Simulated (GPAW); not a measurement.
**WN2 (R-3m): the N K absorption edge**

What does one-electron theory with a core hole give for the N K edge of WN2 (R-3m)?

Method: X-ray absorption from dipole matrix elements to empty bands, plane-wave PAW LDA, without spin-orbit coupling, in GPAW 26.7.0.

## (1) Starting point

The structure is trigonal, space group R-3m (No. 166). Conventional cell: a = 2.890 Å, b = 2.890 Å, c = 16.400 Å, α = 90.00°, β = 90.00°, γ = 120.00°. Nearest to W lie 6 W at 2.89 Å and 8 N at 2.90 to 3.06 Å. Nearest to N lie 3 N at 1.70 Å and 4 W at 2.90 to 3.06 Å. Farther neighbours and most contacts between anions are not listed.

Structure file:

```
W N
1.0
     1.44500    0.83427    5.46667
    -1.44500    0.83427    5.46667
     0.00000   -1.66854    5.46667
W N
1 2
Direct
  0.00000 0.00000 0.00000
  0.82300 0.82300 0.82300
  0.17700 0.17700 0.17700
```

## (2) Ground state of the crystal

A plain self-consistent run shows whether there is a gap, which decides the set-up of the core-hole run.

scf.py

```python
import numpy as np
from ase import Atoms
from ase.parallel import parprint, paropen
from gpaw import GPAW, PW, FermiDirac, Mixer, MixerDif, setup_paths
from gpaw.test import gen
setup_paths.insert(0, '.')
gen('N', name='nch1s', xcname='LDA', corehole=(1, 0, 0), write_xml=True)
from gpaw.mpi import world
world.barrier()

atoms = Atoms('WN2',
    cell=[[1.445, 0.83427114, 5.46666667],
     [-1.445, 0.83427114, 5.46666667],
     [0, -1.66854228, 5.46666667]],
    scaled_positions=[[0, 0, 0],
     [0.823, 0.823, 0.823],
     [0.177, 0.177, 0.177]],
    pbc=True)
atoms.calc = calc = GPAW(legacy_gpaw=True, mode=PW(500, force_complex_dtype=True), xc='LDA', setups={1: 'nch1s'},
    kpts={'size': (10, 10, 10), 'gamma': True}, occupations=FermiDirac(0.05),
    charge=0, mixer=Mixer(0.1, 5, 50), maxiter=150,
    convergence={'density': 0.0001, 'eigenstates': 1e-6}, txt='scf.txt')
energy = atoms.get_potential_energy() + calc.get_reference_energy()
ef = calc.get_fermi_level()
out = dict(energy=energy, fermi=ef, forces=atoms.get_forces().tolist())
parprint(f'all-electron energy {energy:.4f} eV, Fermi level {ef:.4f} eV')
ev = np.array([[calc.get_eigenvalues(k, s) for k in range(len(calc.get_ibz_k_points()))] for s in range(calc.get_number_of_spins())])
out['homo'], out['lumo'], out['counts'] = ev[ev < ef].max(), ev[ev > ef].min(), sorted(set((ev < ef).sum((0, 2)).tolist()))
out['filled'] = (ev[:, 0] < ef).sum(1).tolist()
import json
with paropen('out.json', 'w') as f:
    json.dump(out, f)
```

Launch:

```sh
> OMP_NUM_THREADS=1 mpirun -n 4 gpaw python scf.py
```

Numbers of over 12 decimals in the logs are rounded to 6 here.

The program printed:

```text
Input parameters:
  convergence: {density: 0.0001,
                eigenstates: 1e-06}
  kpts: {gamma: True,
         size: (10, 10, 10)}
  maxiter: 150
  mixer: {backend: pulay,
          beta: 0.1,
          method: separate,
          nmaxold: 5,
          weight: 50}
  mode: {ecut: 500.0,
         force_complex_dtype: True,
         name: pw}
  occupations: {fixmagmom: False,
                name: fermi-dirac,
                width: 0.05}
  setups: {1: nch1s}

Initialize ...

[... PAW data sets ...]

Reference energy: -441457.855101  # eV

Spin-paired calculation

[... convergence settings ...]
Symmetries present (total): 2
  [... symmetry matrices ...]

1000 k-points: 10 x 10 x 10 Monkhorst-Pack grid + [1/20,1/20,1/20]
282 k-points in the irreducible part of the Brillouin zone
       k-points in crystal coordinates                weights
   0:     0.00000000    0.00000000    0.00000000          1/1000
   1:     0.00000000    0.00000000    0.10000000          2/1000
   2:     0.00000000    0.00000000    0.20000000          2/1000
   3:     0.00000000    0.00000000    0.30000000          2/1000
   4:     0.00000000    0.00000000    0.40000000          2/1000
   5:     0.00000000    0.00000000    0.50000000          1/1000
   6:     0.10000000   -0.10000000    0.00000000          2/1000
   7:     0.10000000   -0.10000000    0.10000000          4/1000
   8:     0.10000000   -0.10000000    0.20000000          4/1000
   9:     0.10000000   -0.10000000    0.30000000          4/1000
          ...
 281:     0.50000000    0.50000000    0.50000000          1/1000

Wave functions: Plane wave expansion
  Cutoff energy: 500.000 eV
  Number of coefficients (min, max): 980, 1016
  Pulay-stress correction: 0.000000 eV/Ang^3 (de/decut=0.000000)
  Using FFTW library
  Wavefunction extrapolation:
    Improved wavefunction reuse through dual PAW basis

Occupation numbers: Fermi-Dirac:
  width: 0.0500  # eV

Eigensolver
   Davidson(niter=2)

Densities:
  Coarse grid: 30*30*30 grid
  Fine grid: 60*60*60 grid
  Total Charge: 0.000000

Density mixing:
  Method: separate
  Backend: pulay
  Linear mixing parameter: 0.1
  old densities: 5
  Width of damping distribution: 1.1
  Damping of long wavelength oscillations: 50

[... Hamiltonian set-up ...]
Number of atoms: 3
Number of atomic orbitals: 21
Number of bands in calculation: 19
Number of valence electrons: 24
Bands to converge: occupied

... initialized

Initializing position-dependent things.

Density initialized from atomic densities
Creating initial wave functions:
  19 bands from LCAO basis set

       N

       N

       W

Atomic positions and initial magnetic moments

Positions:
   0 W      0.000000    0.000000    0.000000    ( 0.0000,  0.0000,  0.0000)
   1 N      0.000000   -0.000000   13.497200    ( 0.0000,  0.0000,  0.0000)
   2 N      0.000000    0.000000    2.902800    ( 0.0000,  0.0000,  0.0000)

Unit cell:
           periodic     x           y           z      points  spacing
  1. axis:    yes    1.445000    0.834271    5.466667    30     0.0825
  2. axis:    yes   -1.445000    0.834271    5.466667    30     0.0825
  3. axis:    yes    0.000000   -1.668542    5.466667    30     0.0825

  Lengths:   5.715635   5.715635   5.715635
  Angles:   29.288343  29.288343  29.288343

Effective grid spacing dv^(1/3) = 0.1136

iter:   1   -22.158443
iter:   2   -21.967066   -1.70  -1.13
iter:   3   -21.558475   -1.61  -1.20
iter:   4   -21.544829   -2.33  -1.69
iter:   5   -21.543525   -3.91  -1.96
iter:   6   -21.539236c  -3.11  -1.98
iter:   7   -21.538301c  -4.07  -2.51
iter:   8   -21.538299c  -5.48  -3.10
iter:   9   -21.538329c  -5.56  -3.15
iter:  10   -21.538317c  -6.30c -3.73
iter:  11   -21.538318c  -7.66c -4.05c

Converged after 11 iterations.

Dipole moment: (0.000000, -0.000000, 0.000000) |e|*Ang

Energy contributions relative to reference atoms: (reference = -441457.855101)

Kinetic:        -18.503758
Potential:      +13.394995
External:        +0.000000
XC:             -16.250657
Entropy (-ST):   -0.018881
Local:           -0.169457
SIC:             +0.000000
--------------------------
Free energy:    -21.547758
Extrapolated:   -21.538318

Showing only first 2 kpts
 Kpt  Band  Eigenvalues  Occupancy
  0    10      6.85811    2.00000
  0    11      7.68865    1.96000
  0    12      7.68866    1.95999
  0    13      9.86642    0.00000

  1    10      6.99985    2.00000
  1    11      7.39672    1.99988
  1    12      8.00995    0.14699
  1    13      9.30719    0.00000

Fermi level: 7.88324

No gap
No difference between direct/indirect transitions

Forces in eV/Ang:
  0 W     0.00000    0.00000    0.00000
  1 N     0.00000    0.00000   -0.15878
  2 N     0.00000   -0.00000    0.15878
Scalar-relativistic atomic LDA calculation for N (Nitrogen, Z=7)
Core hole in 1s state (1s occupation: 2.0)
300 radial gridpoints.
|------------------------------------------------|
|------------------------------------------------|
[... the atom generator's iteration count ...]

Energy contributions:
-------------------------
Kinetic:      +53.816217
XC:            -6.142385
Potential:   -101.727472
-------------------------
Total:        -54.053639

state      eigenvalue         ekin         rmax
-----------------------------------------------
1s^2.0 :   -14.019608    21.782698        0.149
2s^2.0 :    -0.676924     2.368146        1.016
2p^3.0 :    -0.265967     1.838177        0.965
-----------------------------------------------
(units: Bohr and Hartree)

Generating PAW setup
Kinetic energy of the core from tauc = 43.592016
Cutoffs:
rc(s)=1.140
rc(p)=1.000
rc(d)=1.090
rc(vbar)=1.120
rc(comp)=1.090
rc(nct)=1.140

Kinetic energy of the core states: 43.565395
Charge: 0.0
Core electrons: 2.0
Valence electrons: 5.0
Pseudo-core charge: 0.013034
Shape function alpha=8.417
Pseudo-electron charge 5.012684
state    eigenvalue         norm
--------------------------------
2s(2) :    -0.676924     1.071713
*s    :     0.323076
2p(3) :    -0.265967     0.952074
*p    :     0.734033
*d    :     0.000000
--------------------------------

Diagonalizing with gridspacing h=0.050

state   all-electron     PAW
-------------------------------
2s:      -0.676924    -0.677975
2p:      -0.265967    -0.268121
*d:                    0.048644
*f:                    0.076426
-------------------------------
all-electron energy -441479.3934 eV, Fermi level 7.8832 eV
```

It took 47 s on 4 MPI ranks of Intel Xeon Platinum 8488C (Sapphire Rapids), shared host; peak memory 0.24 GiB; 3.1 min of CPU time.

The mesh shows no gap, so the system is treated as a metal and the core electron is put at the Fermi level (neutral cell).

## (3) Spectrum without a core hole, N atom 2

This cheap baseline ignores the attraction of the hole: it shows the absorber's empty states as they are in the ground state. The data set with a hole of occupation 0 only carries the core orbital.

The absorber has 3 N at 1.70 Å (pyramidal, site symmetry 3m).

xas.py

```python
import numpy as np
from ase import Atoms
from ase.parallel import parprint, paropen
from gpaw import GPAW, PW, FermiDirac, Mixer, MixerDif, setup_paths
from gpaw.test import gen
setup_paths.insert(0, '.')
gen('N', name='nch1s', xcname='LDA', corehole=(1, 0, 0), write_xml=True)
from gpaw.mpi import world
world.barrier()

atoms = Atoms('WN2',
    cell=[[1.445, 0.83427114, 5.46666667],
     [-1.445, 0.83427114, 5.46666667],
     [0, -1.66854228, 5.46666667]],
    scaled_positions=[[0, 0, 0],
     [0.823, 0.823, 0.823],
     [0.177, 0.177, 0.177]],
    pbc=True)
atoms.calc = calc = GPAW(legacy_gpaw=True, mode=PW(500, force_complex_dtype=True), xc='LDA', setups={1: 'nch1s'},
    kpts={'size': (14, 14, 14), 'gamma': True}, occupations=FermiDirac(0.1),
    charge=0, mixer=Mixer(0.1, 5, 50), maxiter=150,
    convergence={'density': 0.0001, 'eigenstates': 1e-6}, txt='scf.txt')
energy = atoms.get_potential_energy() + calc.get_reference_energy()
ef = calc.get_fermi_level()
out = dict(energy=energy, fermi=ef, forces=atoms.get_forces().tolist())
parprint(f'all-electron energy {energy:.4f} eV, Fermi level {ef:.4f} eV')
ev = np.array([[calc.get_eigenvalues(k, s) for k in range(len(calc.get_ibz_k_points()))] for s in range(calc.get_number_of_spins())])
out['homo'], out['lumo'], out['counts'] = ev[ev < ef].max(), ev[ev > ef].min(), sorted(set((ev < ef).sum((0, 2)).tolist()))
out['filled'] = (ev[:, 0] < ef).sum(1).tolist()

from ase.units import Ha
from gpaw.xas import dipole_matrix_elements
nb = int(calc.get_number_of_electrons() / 2) + 32
top = nb
nscf = calc.fixed_density(kpts={'size': (10, 10, 10), 'gamma': True},
    convergence={'eigenstates': 1.0}, txt='nscf.txt')
nscf.diagonalize_full_hamiltonian(nbands=nb)
cell = atoms.cell.array
ops = [cell.T @ U.T @ np.linalg.inv(cell.T) for U in nscf.wfs.kd.symmetry.op_scc]
E = np.arange(-25, 34, 0.1)
fwhm = np.interp(E, [4, 25], [0.9, 3.5])
Y, X, zero, highest = 0, 0, 1e9, 1e9
for spin in range(nscf.get_number_of_spins()):
    wfs = nscf.wfs
    mine = wfs.bd.get_slice()  # this rank's bands
    A = dipole_matrix_elements(wfs.setups[1])
    eps = np.zeros((wfs.kd.nibzkpts, nb))
    d = np.zeros((3, A.shape[1], wfs.kd.nibzkpts, nb), complex)
    for kpt in wfs.kpt_u:
        if kpt.s == spin and 1 in kpt.P_ani:
            eps[kpt.k, mine] = kpt.eps_n * Ha
            d[:, :, kpt.k, mine] = (kpt.weight * wfs.nspins / 2) ** 0.5 * np.inner(A, kpt.P_ani[1])
    world.sum(eps)
    world.sum(d)
    T = np.einsum('amkn,bmkn->abkn', d, d.conj()).real
    T = sum(np.einsum('ai,ijkn,bj->abkn', R, T, R) for R in ops) / len(ops)
    empty = eps > ef
    zero, highest = min(zero, eps[empty].min()), min(highest, eps[:, top - 1].min())
    lines = [(eps, T, empty)] if spin == 0 else lines + [(eps, T, empty)]
for eps, T, empty in lines:
    f = np.einsum('aakn->akn', T).reshape(3, -1)
    x = eps.ravel() - zero
    w = np.interp(x, E, fwhm) / 2.35482
    g = np.exp(-0.5 * ((E[:, None] - x) / w) ** 2) / (w * (2 * np.pi) ** 0.5)
    Y = Y + (f * empty.ravel()) @ g.T
    X = X + (f * ~empty.ravel()) @ g.T
out.update(E=E.round(2).tolist(), xas=Y.tolist(), xes=X.tolist(), zero=zero, valid=highest - zero, nk=len(eps), nb=nb)
for i in range(0, len(E), 10):
    parprint(f'{E[i]:7.2f}', *(f'{v:10.3e}' for v in Y[:, i]))
import json
with paropen('out.json', 'w') as f:
    json.dump(out, f)
```

Launch:

```sh
> OMP_NUM_THREADS=1 mpirun -n 4 gpaw python xas.py
```

The program printed:

```text
Input parameters:
  convergence: {density: 0.0001,
                eigenstates: 1e-06}
  kpts: {gamma: True,
         size: (14, 14, 14)}
  maxiter: 150
  mixer: {backend: pulay,
          beta: 0.1,
          method: separate,
          nmaxold: 5,
          weight: 50}
  mode: {ecut: 500.0,
         force_complex_dtype: True,
         name: pw}
  occupations: {fixmagmom: False,
                name: fermi-dirac,
[...]
*p    :     0.734033
*d    :     0.000000
--------------------------------

Diagonalizing with gridspacing h=0.050

state   all-electron     PAW
-------------------------------
2s:      -0.676924    -0.677975
2p:      -0.265967    -0.268121
*d:                    0.048644
*f:                    0.076426
-------------------------------
all-electron energy -441479.4017 eV, Fermi level 7.9174 eV
[...]
32.00  9.498e-05  9.498e-05  6.632e-05
  33.00  8.422e-05  8.422e-05  6.208e-05
[key lines of the parts left out:]
Converged after 10 iterations.
Dipole moment: (0.000000, -0.000000, 0.000000) |e|*Ang
Free energy:    -21.583440
Fermi level: 7.91743
```

Run time: 4.3 min. Hardware: 4 MPI ranks; peak memory 0.47 GiB.

The N K spectrum, N atom 2, no core hole (energy from the lowest empty level; intensity scaled to a mean of 1 over the first 20 eV; polarised curves are means over the symmetry-equivalent atoms):

| E (eV) | isotropic | ε ⊥ c | ε ∥ c |
| --- | --- | --- | --- |
| -2.0 | 0.00 | 0.00 | 0.00 |
| -1.0 | 0.01 | 0.01 | 0.01 |
| 0.0 | 0.92 | 0.59 | 1.56 |
| 1.0 | 2.08 | 1.18 | 3.88 |
| 2.0 | 1.61 | 1.10 | 2.65 |
| 3.0 | 2.27 | 2.86 | 1.08 |
| 4.0 | 2.80 | 3.74 | 0.93 |
| 5.0 | 2.70 | 3.73 | 0.64 |
| 6.0 | 2.54 | 3.59 | 0.44 |
| 7.0 | 0.56 | 0.66 | 0.36 |
| 8.0 | 0.38 | 0.32 | 0.50 |
| 9.0 | 0.33 | 0.25 | 0.49 |
| 10.0 | 0.23 | 0.18 | 0.32 |
| 11.0 | 0.24 | 0.25 | 0.21 |
| 12.0 | 0.41 | 0.52 | 0.21 |
| 13.0 | 0.63 | 0.80 | 0.30 |
| 14.0 | 0.59 | 0.71 | 0.36 |
| 15.0 | 0.40 | 0.42 | 0.35 |
| 16.0 | 0.27 | 0.21 | 0.40 |
| 17.0 | 0.28 | 0.14 | 0.57 |
| 18.0 | 0.36 | 0.16 | 0.75 |
| 19.0 | 0.43 | 0.22 | 0.85 |
| 20.0 | 0.44 | 0.25 | 0.83 |
| 21.0 | 0.40 | 0.24 | 0.73 |
| 22.0 | 0.38 | 0.24 | 0.66 |
| 23.0 | 0.37 | 0.26 | 0.59 |
| 24.0 | 0.35 | 0.26 | 0.52 |
| 25.0 | 0.33 | 0.25 | 0.48 |
| 26.0 | 0.33 | 0.27 | 0.45 |
| 27.0 | 0.36 | 0.33 | 0.43 |
| 28.0 | 0.41 | 0.40 | 0.41 |
| 29.0 | 0.44 | 0.46 | 0.40 |
| 30.0 | 0.45 | 0.48 | 0.38 |
| 31.0 | 0.44 | 0.48 | 0.35 |
| 32.0 | 0.41 | 0.46 | 0.32 |

Main maxima below 24 eV (height): 0.9 eV (2.08), 3.9 eV (2.81), 5.6 eV (2.98), 13.4 eV (0.65) and 19.6 eV (0.45). A K edge sees empty p states on the absorber.

The same matrix elements for filled bands give the N K emission of N atom 2 (ground-state approximation; energy from the lowest empty level, largest value 1):

| E (eV) | emission |
| --- | --- |
| -24.00 | 0.00 |
| -23.25 | 0.00 |
| -22.50 | 0.00 |
| -21.75 | 0.00 |
| -21.00 | 0.00 |
| -20.25 | 0.00 |
| -19.50 | 0.01 |
| -18.75 | 0.02 |
| -18.00 | 0.03 |
| -17.25 | 0.04 |
| -16.50 | 0.03 |
| -15.75 | 0.01 |
| -15.00 | 0.05 |
| -14.25 | 0.10 |
| -13.50 | 0.07 |
| -12.75 | 0.08 |
| -12.00 | 0.05 |
| -11.25 | 0.07 |
| -10.50 | 0.03 |
| -9.75 | 0.07 |
| -9.00 | 0.25 |
| -8.25 | 0.43 |
| -7.50 | 0.81 |
| -6.75 | 0.98 |
| -6.00 | 0.77 |
| -5.25 | 0.57 |
| -4.50 | 0.27 |
| -3.75 | 0.27 |
| -3.00 | 0.49 |
| -2.25 | 0.50 |
| -1.50 | 0.61 |
| -0.75 | 0.69 |
| 0.00 | 0.35 |
| 0.75 | 0.02 |
| 1.50 | 0.00 |
| 2.25 | 0.00 |
| 3.00 | 0.00 |

Emission maxima: -14.2 eV (0.11), -7.0 eV (1.00) and -0.8 eV (0.70).

## (4) Reference energy of the supercell

The photon energy needs a difference of total energies, so the cell and mesh of the coming hole run are first run without a hole.

Edit scf.py of step 2 so:

```diff
@@ -10,12 +10,21 @@
 
-atoms = Atoms('WN2',
-    cell=[[1.445, 0.83427114, 5.46666667],
-     [-1.445, 0.83427114, 5.46666667],
-     [0, -1.66854228, 5.46666667]],
+atoms = Atoms('W4N8',
+    cell=[[5.78, 0, 0],
+     [2.89, -5.00562683, 0],
+     [2.89, 1.66854228, -5.46666667]],
     scaled_positions=[[0, 0, 0],
-     [0.823, 0.823, 0.823],
-     [0.177, 0.177, 0.177]],
+     [0, 0.5, 0],
+     [0.5, 0, 0],
+     [0.5, 0.5, 0],
+     [0.646, 0.177, 0.531],
+     [0.646, 0.677, 0.531],
+     [0.146, 0.177, 0.531],
+     [0.146, 0.677, 0.531],
+     [0.354, 0.823, 0.469],
+     [0.354, 0.323, 0.469],
+     [0.854, 0.823, 0.469],
+     [0.854, 0.323, 0.469]],
     pbc=True)
-atoms.calc = calc = GPAW(legacy_gpaw=True, mode=PW(500, force_complex_dtype=True), xc='LDA', setups={1: 'nch1s'},
-    kpts={'size': (10, 10, 10), 'gamma': True}, occupations=FermiDirac(0.05),
+atoms.calc = calc = GPAW(legacy_gpaw=True, mode=PW(500, force_complex_dtype=True), xc='LDA', setups={4: 'nch1s'},
+    kpts={'size': (5, 5, 5), 'gamma': True}, occupations=FermiDirac(0.1),
     charge=0, mixer=Mixer(0.1, 5, 50), maxiter=150,
```

Launch:

```sh
> OMP_NUM_THREADS=1 mpirun -n 4 gpaw python scf.py
```

The program printed:

```text
Input parameters:
  convergence: {density: 0.0001,
                eigenstates: 1e-06}
  kpts: {gamma: True,
         size: (5, 5, 5)}
  maxiter: 150
  mixer: {backend: pulay,
          beta: 0.1,
          method: separate,
          nmaxold: 5,
          weight: 50}
  mode: {ecut: 500.0,
         force_complex_dtype: True,
         name: pw}
  occupations: {fixmagmom: False,
                name: fermi-dirac,
[...]
<dir> UserWarning: Initial realspace grid (30,30,35) inconsistent with symmetries.
  warnings.warn(
<dir> UserWarning: Using symmetrized grid: (35,35,35).

  warnings.warn('Using symmetrized grid: ({},{},{}).\n'.format(*N_c))
<dir> UserWarning: Initial realspace grid (30,30,35) inconsistent with symmetries.
  warnings.warn(
<dir> UserWarning: Using symmetrized grid: (35,35,35).

  warnings.warn('Using symmetrized grid: ({},{},{}).\n'.format(*N_c))
all-electron energy -1765917.5837 eV, Fermi level 7.8916 eV
[key lines of the parts left out:]
Converged after 16 iterations.
Dipole moment: (0.000000, 0.000000, -0.000000) |e|*Ang
Free energy:    -86.317375
Fermi level: 7.89163
```

It took 80 s on 4 MPI ranks; peak memory 0.33 GiB.

Reference energy: -1765917.584 eV with the cores included.

(Continued in part 2 of 3.)

[Banner, clock and machine lines of the logs are left out without a mark of their own.]

[Logs are printed without paths, hosts, clocks, repeated set-up lines and the standing remarks that a program may print on its own settings, such as how far it seeks lower states.]

[Hosts, paths, dates, database ids (printed as entryN), source tags and the programs' standing remarks are cut or masked in the printed files.]

[Lists of maxima count a maximum above −3 eV only where it reaches 4 % of the highest in the window and stands out from its surroundings by 2 % of it (1.5 % where it reaches 55 %); shoulders and weaker maxima are passed over, and of the rest the first, up to two pre-edge ones and the few strongest are named.]
